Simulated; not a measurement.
# The complex V_O-H in LuAsO4 (I4_1/amd) at charge 0

Wanted: the geometry of V_O-H at charge 0 in LuAsO4 (I4_1/amd), and the states that it brings. We take a cell of 24 host atoms with 1 O taken out and 1 H put in.

Calculated with an electronic-structure code; plane-wave PAW DFT, LDA; relaxation and single points of a defect supercell.

Most raw output is cut from this account.

### Step 1. Set-up

The cell holds 24 atoms: 4 Lu, 4 As, 15 O and 1 H. Its edges and angles: a = 6.870 Å, b = 6.870 Å, c = 6.169 Å, α = 90.0°, β = 90.0°, γ = 90.0°. It derives from LuAsO4 (space group I4_1/amd). Nearest the centre at fractional (0.184, 0.500, 0.570): H24 at 0.01 Å, As5 at 1.68 Å, Lu2 at 2.21 Å, Lu3 at 2.34 Å, O12 at 2.53 Å, O22 at 2.57 Å, O20 at 2.85 Å, O18 at 2.85 Å.

The host's dielectric constants go in as inputs: (3.56, 3.56, 4.07) for the electrons alone, (9.12, 9.12, 10.40) with the ions, computed on the host (DFPT, PBEsol, on the LDA cell), and a cell off the functional's own equilibrium shifts the ionic part.

The cell's shortest repeat is 6.2 Å.

The total moment is held at 1 μB.

### Step 2. Geometry, LDA

The atoms start from small random displacements, which break the site symmetry. Forces are taken at one point at (¼, ¼, ¼). The electron count is odd, so at least one spin is unpaired; this run locks the moment at 1 μB.

q0_M1.relax/input.yaml

```yaml
crystal:
  lattice:
    - [6.86963235, 0.0, 0.0]
    - [0.0, 6.86963235, 0.0]
    - [0.0, 0.0, 6.16900656]
  atoms:
    - { symbol: Lu, position: [0.0, 0.0, 0.0] }
    - { symbol: Lu, position: [0.5, 0.5, 0.5] }
    - { symbol: Lu, position: [0.0, 0.5, 0.25] }
    - { symbol: Lu, position: [0.5, 0.0, 0.75] }
    - { symbol: As, position: [0.0, 0.5, 0.75] }
    - { symbol: As, position: [0.5, 0.0, 0.25] }
    - { symbol: As, position: [0.0, 0.0, 0.5] }
    - { symbol: As, position: [0.5, 0.5, 0.0] }
    - { symbol: O, position: [0.0, 0.18394508, 0.31995987] }
    - { symbol: O, position: [0.5, 0.68394508, 0.81995987] }
    - { symbol: O, position: [0.31605492, 0.0, 0.06995987] }
    - { symbol: O, position: [0.81605492, 0.5, 0.56995987] }
    - { symbol: O, position: [0.18394508, 0.5, 0.56995987] }
    - { symbol: O, position: [0.68394508, 0.0, 0.06995987] }
    - { symbol: O, position: [0.0, 0.81605492, 0.31995987] }
    - { symbol: O, position: [0.5, 0.31605492, 0.81995987] }
    - { symbol: O, position: [0.18394508, 0.0, 0.68004013] }
    - { symbol: O, position: [0.68394508, 0.5, 0.18004013] }
    - { symbol: O, position: [0.0, 0.31605492, 0.93004013] }
    - { symbol: O, position: [0.5, 0.81605492, 0.43004013] }
    - { symbol: O, position: [0.0, 0.68394508, 0.93004013] }
    - { symbol: O, position: [0.5, 0.18394508, 0.43004013] }
    - { symbol: O, position: [0.31605492, 0.5, 0.18004013] }
    - { symbol: O, position: [0.81605492, 0.0, 0.68004013] }
  supercell: [1, 1, 1]
  defects:
    - { vacancy: 12 }
    - { interstitial: { symbol: H, position: [0.184974, 0.5, 0.569797] } }
basis:
  ecutwfc: 420
  xc_grid: 2
hamiltonian:
  xc: lda
  pseudopotentials: { kind: paw, paw: { folder: soft_1 }, xc_functional: pbe }
kpoints:
  mp_grid: { grid: [1, 1, 1], shift: [0.25, 0.25, 0.25] }
magnetization:
  spin_polarized: true
  initial_magnetization: 1
  spin_locking: { lock_magnetization: hard }
scf:
  occupations: { method: fixed }
  max_iter: 60
output:
  forces: true
  charged_corrections:
    epsilon: [3.56, 3.56, 4.07]
    static_epsilon: [9.12, 9.12, 10.4]
    defect_position: [0.183945, 0.5, 0.56996]
relax:
  f_tol: 0.02
  max_steps: 80
  random_displacement: { seed: 1870 }
checkpoint:
  write: "../q0_M1.relax.run"
  compress: false
  write_wavefunctions: true
  write_every: 100000
```

Started as:

```bash
> dft run input.yaml --threads 4 --pin off --max-ram 15073MiB --backend cpu --events-out ev --progress --plain --runs-dir out
```

It took 47 s on 4 threads of Arm Neoverse V2, shared host; peak memory 0.81 GiB; 3 min of CPU time.

The steps of the relaxation:

```
step  energy less that of the first step (eV)  largest force component (eV/Å)
   1                                   0.0000                          4.9627
   2                                  -1.6079                          2.4389
   3                                  -2.0583                          0.4997
   4                                  -2.1236                          0.1804
   5                                  -2.1340                          0.1130
   6                                  -2.1378                          0.0874
   7                                  -2.1414                          0.0946
   8                                  -2.1456                          0.2161
   9                                  -2.1514                          0.1318
  10                                  -2.1583                          0.1113
  11                                  -2.1595                          0.0476
  12                                  -2.1605                          0.0177
  13                                  -2.1605                          0.0177
```

The atoms that moved most (Å, from the sites as typed, ahead of the random displacement, the mean shift of all atoms taken out):

```
atom      dx      dy      dz  length
 H24   0.112  -0.338  -0.233   0.425
 O20  -0.248   0.067   0.109   0.279
 As5   0.159   0.130   0.009   0.205
 Lu2   0.148  -0.009  -0.015   0.149
 O12   0.119   0.006  -0.034   0.124
 O14   0.063  -0.007   0.066   0.091
 Lu3  -0.053   0.007  -0.064   0.083
 O15  -0.074   0.014  -0.029   0.081
```

Final coordinates:

```xyz
24
Lattice="6.8696 0.0000 0.0000 0.0000 6.8696 0.0000 0.0000 0.0000 6.1690" Properties=species:S:1:pos:R:3 pbc="T T T"
Lu   -0.0169    0.0559    0.0193
Lu    3.5761    3.4310    3.0600
Lu   -0.0596    3.4477    1.4693
Lu    3.4259    0.0056    4.6328
As    0.1525    3.5700    4.6262
As    3.4171    0.0031    1.5482
As   -0.0072    0.0233    3.1068
As    3.3732    3.4386   -0.0148
O     0.0083    1.2768    1.9787
O     3.3832    4.6909    5.0218
O     2.1639   -0.0068    0.4296
O     5.7180    3.4466    3.4731
O     4.6824    0.0328    0.4429
O     0.0559    5.6049    2.0302
O     3.3536    2.1906    5.0205
O     1.2467    0.0014    4.2318
O     4.6505    3.3744    1.0845
O    -0.0009    2.2279    5.7136
O     3.4374    5.6008    2.6536
O    -0.2546    4.7711    5.8367
O     3.3968    1.2638    2.6643
O     2.1441    3.4837    1.1408
O     5.5804    0.0566    4.1924
H     1.3762    3.1027    3.2731
```

The largest force component ends at 0.0177 eV/Å, within the tolerance of 0.02 eV/Å. The energy fell by 2.16 eV, counted from the randomly displaced start.

The atoms nearest to the centre after the run:

```
atom  distance (Å)
 H24         0.427
 As5         1.576
 Lu2         2.357
 O12         2.416
 Lu3         2.437
 O22         2.534
 O18         2.808
 O15         2.860
 O10         2.887
 O14         2.894
```

Neighbours of the added atoms: H24: As5 1.88, Lu2 2.23, O22 2.30 Å.

### Step 3. Levels and charges at this geometry

Defect states can disperse in a cell of this size, so the energy is taken again at a 2×2×2 shifted mesh, on the relaxed structure. This run also reports how far each state near the gap is spread, and the spin density at the nuclei.

The sampling is now a 2×2×2 shifted mesh.

q0_M1.point/input.yaml

```yaml
crystal:
  checkpoint: "../q0_M1.relax.run"
  host: checkpoint
basis:
  ecutwfc: 420
  xc_grid: 2
hamiltonian:
  xc: lda
  pseudopotentials: { kind: paw, paw: { folder: soft_1 }, xc_functional: pbe }
kpoints:
  mp_grid: { grid: [2, 2, 2], shift: [0.5, 0.5, 0.5] }
magnetization:
  spin_polarized: true
  initial_magnetization: 1
  spin_locking: { lock_magnetization: hard }
scf:
  occupations: { method: fermi_dirac, width: 0.01 }
  max_iter: 60
output:
  forces: true
  eigenvalues: true
  charged_corrections:
    epsilon: [3.56, 3.56, 4.07]
    static_epsilon: [9.12, 9.12, 10.4]
    defect_position: [0.183945, 0.5, 0.56996]
  eigenstates: { localisation: true }
  populations: true
  efg: {}
  band_densities: [{ bands: [v1, v1] }, { bands: [c1, c1] }]
  write_density: true
  write_potential: true
  volumetric_format: npy
  elf: true
checkpoint:
  write: "../q0_M1.point.run"
  compress: false
  write_wavefunctions: false
  write_every: 100000
```

Wall time 37 s (4 threads); peak memory 1.2 GiB.

Under LDA at a 2×2×2 shifted mesh the largest force component on this structure is 0.06 eV/Å.

States next to the filling edge at the first k-point, on the run's own zero (eigenstates.tsv). The participation number counts the atoms that a state is spread over, of 24; bands count from 0.

```
spin  band  energy (eV)  occupation  participation  largest share on  share
down   119        7.792        1.00           18.0               O12   0.08
down   120        7.865        1.00           15.1               O22   0.11
down   121        7.947        1.00           14.4               O12   0.13
down   122        7.996        1.00           10.4               O20   0.22
down   123        8.125        1.00            6.8               O18   0.34
down   124        8.214        1.00            7.9               O20   0.26
down   125       11.318        0.00            5.9               H24   0.28
down   126       13.199        0.00           13.8               As8   0.14
down   127       13.438        0.00           17.1               As7   0.13
down   128       14.021        0.00           17.1               As6   0.12
down   129       14.194        0.00           14.8               As5   0.15
  up   120        7.837        1.00           14.4               O23   0.13
  up   121        7.883        1.00           13.9               O20   0.13
  up   122        7.929        1.00           14.3               O12   0.11
  up   123        8.050        1.00            7.7               O18   0.30
  up   124        8.154        1.00            9.0               O20   0.19
  up   125       10.706        1.00            5.7               H24   0.27
  up   126       13.151        0.00           13.1               As8   0.16
  up   127       13.396        0.00           17.2               As7   0.12
  up   128       13.973        0.00           19.0               As6   0.10
  up   129       14.099        0.00           17.0               As7   0.11
  up   130       14.552        0.00           11.9               As5   0.14
```

Under LDA at the first k-point of a 2×2×2 shifted mesh, the highest filled state is spin up, spread over 6 of 24 atoms, and the lowest empty one, 0.61 eV above it, is spin down, spread over 6 of 24 atoms.

Valence electrons by atom (Löwdin), nearest atoms first, with the excess over far atoms of the same element, which can also hold differences between inequivalent host sites (the log counts sites from 0):

```
atom  distance from the centre (Å)  electrons  excess
 H24                          0.43      1.113       -
 As5                          1.58     13.648   0.548
 Lu2                          2.36     24.040   0.022
 O12                          2.42      6.632  -0.016
 Lu3                          2.44     24.075   0.058
 O22                          2.53      6.650   0.003
 O18                          2.81      6.641  -0.006
 O15                          2.86      6.647   0.000
```

The largest moments in the atoms' spheres: H24 0.21, O20 0.14, As5 0.08, O18 0.05, O12 0.03, Lu2 0.02 μB.

Isotropic hyperfine couplings from the contact spin densities (Fermi contact term with core polarisation, no dipolar part), the largest:

```
atom  isotope  distance from the centre (Å)  contact spin density (e/Å³)  A (MHz)
 As5     75As                          1.58                         26.8   3054.5
 H24       1H                          0.43                        0.740    490.1
 Lu2    175Lu                          2.36                         1.91    144.4
 As8     75As                          3.38                         1.19    135.2
 Lu3    175Lu                          2.44                        0.836     63.2
 O20      17O                          3.08                        0.646    -58.0
 O22      17O                          2.53                        0.443    -39.8
 O12      17O                          2.42                        0.304    -27.3
 O18      17O                          2.81                        0.274    -24.6
 As7     75As                          3.66                        0.170     19.4
```

Spin density in the ac plane at fractional y = 0.500, through the centre, with atoms of Lu and As and O and H within 0.45 Å of it.

Ten even steps from '_' (-0.02 e/Å³) to '@' (0.16 e/Å³), each cell a mean:
```
......................................
....::::..............................
..--++==::............................
__--%%++::............................
__::##==..............................
--====..........................::....
......::----::................::++--..
....::##@@**--::............::----::..
....--%%@@**--::......::::....::......
..::--==++==::........................
....::::::::..........................
......................................
............::........................
............::......................::
......................................
......................................
......................................
```
Columns run along a (6.9 Å), rows up along c (6.2 Å). Atoms in or near the plane, at fractional coordinates: Lu at (0.52, 0.50), Lu at (0.99, 0.24), As at (0.02, 0.75), As at (0.49, 0.00), O at (0.83, 0.56), O at (0.68, 0.18), O at (0.31, 0.18), H at (0.20, 0.53).

Electrostatic potential energy in the ac plane at fractional y = 0.500, through the centre, with atoms of Lu and As and O and H within 0.45 Å of it. With pseudopotentials it is smooth inside the atoms' cores, unlike the true potential.

Values in eV, 9 rows by 16 columns, each cell a mean:
```
  2   5  10  13  12   6  -7   2   4  -7   4  12  14  14  11   5
  6   0  -2  10  13  12   8   3   2   7  11  14  14  11  -1  -3
 11   4  -3  10  13  13  10   7   6   7  11  13  11   4  -5   0
 -1   1   6   5  10   9  -1 -25 -39 -28  -2   7 -16 -32 -23  -2
  9  10   8   2   9   7 -12 -53 -62 -56 -16   6  -5 -16  -7   8
-18  -4   7  12  13  11   3 -14 -27 -17   2  10  12   9  -1 -16
-61 -38  -1   6 -11 -16  -1   9   8   4 -11 -12   4   2 -30 -60
-43 -19   4   3 -23 -33 -17  -2  -2 -10 -31 -30  -5   6 -14 -41
  4   8  12  13   9  -1  -8   8  10  -6  -4   5  12  13   9   5
```
Columns run along a (6.9 Å; values clipped at the 3rd and 97th percentile), rows up along c (6.2 Å). Atoms in or near the plane, at fractional coordinates: Lu at (0.52, 0.50), Lu at (0.99, 0.24), As at (0.02, 0.75), As at (0.49, 0.00), O at (0.83, 0.56), O at (0.68, 0.18), O at (0.31, 0.18), H at (0.20, 0.53).

Valence density in the ac plane at fractional y = 0.500, through the centre, with atoms of Lu and As and O and H within 0.45 Å of it. It is the smooth field of the valence electrons, not physical close to the nuclei.

Ten steps, logarithmic in the rise over the least value, from '_' (0 e/Å³) to '@' (36 e/Å³), each cell a mean:
```
..____________::**%%##--..__________..
::....________..--==--..____________..
++==::..________......____________..--
@@##--..__________..______________::**
@@##--..______________________....::**
++==::..________........____::--------
..........____..--++++==....--++**==::
......::::..__::++%%@@**--::==****==::
____........__::**@@@@##--..::====--..
..____________..++##%%**::__..::::....
==::..________..::--==::..______..::--
%%++::....::::::........::::..__::++##
@@##--..::==++--......--====--..::**@@
@@**--..--****==::..::==****==::::++%%
++==....--++++==::::::--++++==::..--++
::..____..::----==**++------::..__....
__________....::##@@%%--....__________
```
Columns run along a (6.9 Å), rows up along c (6.2 Å). Atoms in or near the plane, at fractional coordinates: Lu at (0.52, 0.50), Lu at (0.99, 0.24), As at (0.02, 0.75), As at (0.49, 0.00), O at (0.83, 0.56), O at (0.68, 0.18), O at (0.31, 0.18), H at (0.20, 0.53).

### Step 4. Single point on the relaxed structure

The energy is taken again at a 2×2×2 shifted mesh, on the same structure.

q0_M1.s4/input.yaml, as its differences from q0_M1.point/input.yaml of step 3:

```diff
@@ -18,2 +18,3 @@
   max_iter: 60
+  eigensolver: { kind: davidson }
 output:
@@ -25,12 +26,4 @@
     defect_position: [0.183945, 0.5, 0.56996]
-  eigenstates: { localisation: true }
-  populations: true
-  efg: {}
-  band_densities: [{ bands: [v1, v1] }, { bands: [c1, c1] }]
-  write_density: true
-  write_potential: true
-  volumetric_format: npy
-  elf: true
 checkpoint:
-  write: "../q0_M1.point.run"
+  write: "../q0_M1.s4.run"
   compress: false
```

It took 48 s on 4 threads; peak memory 1.3 GiB; 3.1 min of CPU time.

Under LDA at a 2×2×2 shifted mesh the largest force component on this structure is 0.06 eV/Å. Filled and empty levels lie 0.60 eV apart.

The largest moments in the atoms' spheres: H24 0.21, O20 0.14, As5 0.08, O18 0.05, O12 0.03, Lu2 0.02 μB.

### Step 5. Single point

q0_M1.s5/input.yaml, as its differences from q0_M1.s4/input.yaml of step 4:

```diff
@@ -18,3 +18,3 @@
   max_iter: 60
-  eigensolver: { kind: davidson }
+  mixing: { algorithm: broyden }
 output:
@@ -27,3 +27,3 @@
 checkpoint:
-  write: "../q0_M1.s4.run"
+  write: "../q0_M1.s5.run"
   compress: false
```

Run time: 31 s. Hardware: 4 threads; peak memory 1.2 GiB; 2 min of CPU time.

Under LDA at a 2×2×2 shifted mesh the largest force component on this structure is 0.06 eV/Å. Filled and empty levels lie 0.60 eV apart.

The largest moments in the atoms' spheres: H24 0.21, O20 0.14, As5 0.08, O18 0.05, O12 0.03, Lu2 0.02 μB.

### Step 6. A series in threads

q0_M1.s0/input.yaml, as its differences from q0_M1.s5/input.yaml of step 5:

```diff
@@ -18,3 +18,2 @@
   max_iter: 60
-  mixing: { algorithm: broyden }
 output:
@@ -27,3 +26,3 @@
 checkpoint:
-  write: "../q0_M1.s5.run"
+  write: "../q0_M1.s0.run"
   compress: false
```

Single points on the same structure, on Arm Neoverse V2, shared host:

```
setting  threads  energy less the last (eV)  largest force (eV/Å)  SCF cycles     time  peak memory (GiB)
      1        1                     0.0000                 0.061          15  1.7 min               0.85
      2        2                     0.0000                 0.061          15     54 s               0.87
      4        4                     0.0000                 0.061          15     30 s                1.2
      8        4                     0.0000                 0.061          15     30 s                1.2
```

From the caveats of place-levels on the LDA run of this state at a 2×2×2 shifted mesh, each cut to its opening words:

- charge 0 (1 μB): its displacements don't fall off away from the defect: farther atoms stand 0.044 Å off the host's places
- charge 0 (1 μB): it set out from the moments of a save, which an earlier run chose

### Step 7. Outcome

- charge: 0
- total moment: 1.00 μB, locked in the input
- energy gained in the first finished relaxation of this state as set up: 2.16 eV, from the start as set up
- largest displacement from the places given at the start: 0.43 Å
- atoms nearest to the centre: H 0.43, As 1.58, Lu 2.36, O 2.42, Lu 2.44, O 2.53 Å
- highest filled state at the first k-point: spin up, spread over 6 of 24 atoms
- lowest empty state at the first k-point: 0.61 eV above it, spin down, spread over 6 of 24 atoms
- largest moment in an atom's sphere: 0.21 μB on H24
- largest contact hyperfine coupling: 3054 MHz (75As, As5)
- largest moment in an atom's sphere: 0.21 μB on H24
- largest moment in an atom's sphere: 0.21 μB on H24

In words: At charge 0 the cell relaxes by 2.16 eV from its start (a figure that depends in part on that start) in its first finished relaxation; after the last one (LDA) atoms stand up to 0.43 Å from the places given at the start; at the first k-point the highest filled state is spread over 6 of 24 atoms and the lowest empty one lies 0.61 eV above it. place-levels (LDA) holds charge 0 at 1 μB, and puts (+1/0) at 3.04 eV above the valence top, with a gap of 3.96 eV. The energy fell by 2.160 eV from the randomly displaced start; against the sites as typed, H24 ends farthest off, by 0.43 Å, once the mean shift is taken out. Keep in mind: the images are only 6.2 Å apart; LDA makes the gap too small and tends to spread out bound carriers; spin–orbit coupling, which can matter with heavy atoms, is left out.

[Logs are printed without paths, hosts, clocks, repeated set-up lines and the standing remarks that a program may print on its own settings, such as how far it seeks lower states.]

[Hosts, paths, dates, database ids (printed as entryN), source tags and the programs' standing remarks are cut or masked in the printed files.]

[A defect's name tells the site on which it was built; relaxed atoms can leave that site.]

[For some hosts the program warned that the k-mesh of the response run may be too coarse for force constants and the static dielectric constant; such warnings are not shown here.]
